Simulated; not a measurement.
# Do the potentials matter for GW? SiO2 (Stishovite) at Γ

Aim: G0W0 levels of SiO2 (Stishovite) at Γ with PAW set soft_1, hard PAW, norm-conserving and all-electron data.

Method: G0W0 on PBE, plane waves, several kinds of atomic data.

Report form: the programs' logs are mostly left out.

## 1. The starting structure

Symmetry: P4_2/mnm, No. 136, tetragonal system. The conventional cell has a = 4.177 Å, b = 4.177 Å, c = 2.665 Å, α = 90.00°, β = 90.00°, γ = 90.00°. Nearest to Si lie 6 O at 1.76 to 1.81 Å. Nearest to O lie 3 Si at 1.76 to 1.81 Å. Farther neighbours and most contacts between anions are not listed.

The cell and positions come from the Crystallography Open Database and are kept as given unless a step says otherwise.

## 2. PAW set soft_1 data

Now the one-shot GW correction: screening in the RPA, then the self-energy of the levels asked for. This step takes PAW set soft_1 files.

This step: G0W0 on PBE, plane waves, PAW; PAW set soft_1.

input.yaml

```yaml
crystal:
  lattice:
    - [4.1773, 0.0, 0.0]
    - [0.0, 4.1773, 0.0]
    - [0.0, 0.0, 2.6652]
  atoms:
    - { symbol: Si, position: [0.0, 0.0, 0.0] }
    - { symbol: Si, position: [0.5, 0.5, 0.5] }
    - { symbol: O, position: [0.3059, 0.3059, 0.0] }
    - { symbol: O, position: [0.1941, 0.8059, 0.5] }
    - { symbol: O, position: [0.6941, 0.6941, 0.0] }
    - { symbol: O, position: [0.8059, 0.1941, 0.5] }
kpoints:
  mp_grid: { grid: [2, 2, 4] }
hamiltonian:
  xc: pbe
  pseudopotentials: { kind: paw, paw: { folder: soft_1 } }
scf:
  occupations: { method: fixed }
gw:
  n_empty_bands: 194
  ecut_chi: 150.0
  qp_bands: [v6, c3]
  qp_kpoints: [[0, 0, 0]]
  screening: { model: contour_deformation }
```

Run with:

```console
> dft run input.yaml --threads 3 --pin off --max-ram 92160MiB --backend cuda --events-out ev --progress --plain --runs-dir out --devices 1 --max-vram 13GiB
```

Wall time 10 s (1 × NVIDIA H100 80GB HBM3 (shared by 6 runs) with 3 threads of AMD EPYC 7R13 (Zen 3), shared host); peak memory 1 GiB.

This step gave:

| Quantity | Value |
| --- | --- |
| bands summed | 210 |
| RPA ε∞ on this mesh (eigenvalues) | 3.287, 3.287, 3.483 |
| plane waves in the screening matrix | 189 |
| q-points in the mesh | 16 |
| least direct G0W0 gap on the computed points | 8.516 eV |

## 3. Hard PAW data

This step: G0W0 on PBE, plane waves, PAW.

Changes to input.yaml since step 2:

```diff
@@ -16,3 +16,3 @@
   xc: pbe
-  pseudopotentials: { kind: paw, paw: { folder: soft_1 } }
+  pseudopotentials: { kind: paw, source: dft }
 scf:
```

Run time: 11 s. Hardware: 1 × NVIDIA H100 80GB HBM3 (shared by 6 runs) with 3 threads; peak memory 1.1 GiB; 6.5 s of CPU time.

This step gave:

| Item | Value |
| --- | --- |
| bands summed | 210 |
| RPA ε∞ on this mesh (eigenvalues) | 3.287, 3.287, 3.482 |
| plane waves in the screening matrix | 189 |
| q-points in the mesh | 16 |
| least direct G0W0 gap on the computed points | 8.544 eV |

## 4. Norm-conserving data

This step: G0W0 on PBE, plane waves, norm-conserving pseudopotentials.

Changes to input.yaml since step 3:

```diff
@@ -16,3 +16,3 @@
   xc: pbe
-  pseudopotentials: { kind: paw, source: dft }
+  pseudopotentials: { kind: nc }
 scf:
```

The job ended after 6.9 s (1 × NVIDIA H100 80GB HBM3 (shared by 6 runs) with 3 threads; peak memory 1.1 GiB; 8.2 s of CPU time).

This step gave:

* bands summed: 210
* RPA ε∞ on this mesh (eigenvalues): 3.280, 3.280, 3.476
* plane waves in the screening matrix: 189
* least direct G0W0 gap on the computed points: 8.596 eV

## 5. All-electron data

This step: G0W0 on PBE, plane waves, all-electron datasets made for the crystal.

Changes to input.yaml since step 4:

```diff
@@ -16,3 +16,3 @@
   xc: pbe
-  pseudopotentials: { kind: nc }
+  pseudopotentials: { kind: all_electron }
 scf:
```

The job ended after 18 s (1 × NVIDIA H100 80GB HBM3 (shared by 6 runs) with 3 threads; peak memory 1.8 GiB; 17 s of CPU time).

Numbers from this step:

```yaml
bands_summed: 224
rpa_eps_infinity_on_this_mesh_eigenvalues: 3.310, 3.310, 3.515
plane_waves_in_the_screening_matrix: 189
least_direct_g0w0_gap_on_the_computed_points: 8.447 eV
```

## 6. The levels at Γ

PBE levels at Γ, in eV from the top filled level at Γ, which need not be the valence top:

| band | PAW set soft_1 | hard PAW | norm-conserving | all-electron |
| --- | --- | --- | --- | --- |
| v6 | -3.127 | -3.127 | -3.143 | -3.131 |
| v5 | -3.127 | -3.127 | -3.143 | -3.131 |
| v4 | -2.508 | -2.507 | -2.511 | -2.501 |
| v3 | -0.885 | -0.881 | -0.886 | -0.880 |
| v2 | -0.885 | -0.881 | -0.886 | -0.880 |
| v1 | 0.000 | 0.000 | 0.000 | 0.000 |
| c1 | 5.640 | 5.623 | 5.659 | 5.647 |
| c2 | 6.749 | 6.730 | 6.724 | 6.731 |
| c3 | 8.540 | 8.525 | 8.546 | 8.540 |

G0W0 levels at Γ, in eV from the top filled level at Γ, which need not be the valence top:

| band | PAW set soft_1 | hard PAW | norm-conserving | all-electron |
| --- | --- | --- | --- | --- |
| v6 | -3.283 | -3.243 | -3.294 | -3.287 |
| v5 | -3.283 | -3.243 | -3.294 | -3.287 |
| v4 | -2.598 | -2.601 | -2.595 | -2.590 |
| v3 | -0.897 | -0.893 | -0.897 | -0.891 |
| v2 | -0.897 | -0.893 | -0.897 | -0.891 |
| v1 | 0.000 | 0.000 | 0.000 | 0.000 |
| c1 | 8.516 | 8.544 | 8.596 | 8.447 |
| c2 | 9.262 | 9.359 | 9.288 | 9.176 |
| c3 | 11.176 | 11.189 | 11.226 | 11.140 |

Times are wall times on 1 × NVIDIA H100 80GB HBM3 (shared by 6 runs) with 3 threads of AMD EPYC 7R13 (Zen 3), shared host, good to a factor of about two.

| data | cutoff (eV) | plane waves | electrons | time | host memory (GiB) |
| --- | --- | --- | --- | --- | --- |
| PAW set soft_1 | 420 | 913 | 32.0 | 10 s | 1.0 |
| hard PAW | 930 | 3025 | 32.0 | 11 s | 1.1 |
| norm-conserving | 1240 | 4587 | 32.0 | 6.9 s | 1.1 |
| all-electron | 2640 | 14355 | 60.0 | 18 s | 1.8 |

## 7. Outcome

| Property | Result |
| --- | --- |
| PAW set soft_1 | direct gap at Γ 8.52 eV (start 5.64 eV) |
| hard PAW | direct gap at Γ 8.54 eV (start 5.62 eV) |
| norm-conserving | direct gap at Γ 8.60 eV (start 5.66 eV) |
| all-electron | direct gap at Γ 8.45 eV (start 5.65 eV) |
| settings | 2×2×4 mesh, 194 empty bands, screening to 150 eV |

Against the all-electron run, the direct G0W0 gap at Γ differs by +0.07 eV (PAW set soft_1), +0.10 eV (hard PAW) and +0.15 eV (norm-conserving), and the starting gap by −0.01, −0.02 and +0.01 eV. The largest difference in any level is +0.18 eV, for c2 on hard PAW data. All runs share mesh, empty bands and screening cutoff, which are modest; harder data converge more slowly in bands, so part of the differences is basis error.

[Paths, hosts, dates, memory and timing lines, banners, echoed tables and standing remarks are left out of the program output.]

[Logs are printed without paths, hosts, clocks, repeated set-up lines and the standing remarks that a program may print on its own settings, such as how far it seeks lower states.]

[Runs of the session that timed out or met a known fault of the program may be left out.]

[Cells called generated may have been cut or substituted from an entry of the Crystallography Open Database or the Materials Project.]

[Hosts, paths, dates, database ids (printed as entryN), source tags and the programs' standing remarks are cut or masked in the printed files.]
